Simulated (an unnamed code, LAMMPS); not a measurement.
## Li+ BF4- in gamma-butyrolactone and acetonitrile and diethyl carbonate at 480 K (102 atoms): a reference run and its variants

Density of this cell: 0.960 g/cm³. The cell holds 102 atoms: 30 C, 12 O, 50 H, 4 N, 1 B, 4 F and 1 Li. Its edges and angles: a = 10.918 Å, b = 10.918 Å, c = 10.918 Å, α = 90.0°, β = 90.0°, γ = 90.0°. 3 gamma-butyrolactone, 4 acetonitrile, 2 diethyl carbonate, 1 Li+, 1 BF4- placed at random, at 0.96 g/cm³; overlaps pushed apart, then 10 ps at 550 K with stiff harmonic cages for PF6 and BF4 with UFF radii; Joung-Cheatham ions (J. Phys. Chem. B 112, 9020 (2008)); MMFF94 bonds, angles, torsions, charges and radii (Halgren, J. Comput. Chem. 17, 490 (1996)) in harmonic and 12-6 forms; charges of ions scaled by 0.8. Snapshot after 30 ps at 480 K and fixed volume.

Geometry: as built.

Reference run: Kohn-Sham DFT, PBE+D4, PAW (set soft_2), plane waves (unnamed code), cutoff 420 eV, Γ point, fixed occupations.

```
r.m.s. force component                           : 1.252 eV/Å
pressure                                         : 2.162 GPa
gap (highest filled to lowest empty level) : 4.187 eV
SCF cycles                                       : 11
time                                             : 14 s on 4 threads of Arm Neoverse V2, shared host
```

Variants, in no order:
A. dispersion D3(BJ)
B. own harder PAW set (1050 eV)
C. functional RPBE+D4
D. functional PBE0+D4
E. charge -1 (smearing 0.025 eV, spin polarised)

Q: Order the variants from the smallest to the largest r.m.s. change of the forces.

A, B, C, E, D.

| variant | Δ force, r.m.s. (meV/Å) | share of r.m.s. force (%) |
| --- | --- | --- |
| A. dispersion D3(BJ) | 4.19 | 0.334 |
| B. own harder PAW set (1050 eV) | 8.80 | 0.703 |
| C. functional RPBE+D4 | 94.1 | 7.52 |
| E. charge -1 (smearing 0.025 eV, spin polarised) | 162 | 12.9 |
| D. functional PBE0+D4 | 353 | 28.2 |

[Logs are printed without paths, hosts, clocks, repeated set-up lines and the standing remarks that a program may print on its own settings, such as how far it seeks lower states.]

[Hosts, paths, dates, database ids (printed as entryN), source tags and the programs' standing remarks are cut or masked in the printed files.]

[The MMFF94 radii named for the starting cell were scaled by 0.96; in molecules described by MMFF94, hydrogen bound to N, O or S took a small fixed 12-6 site in their place.]
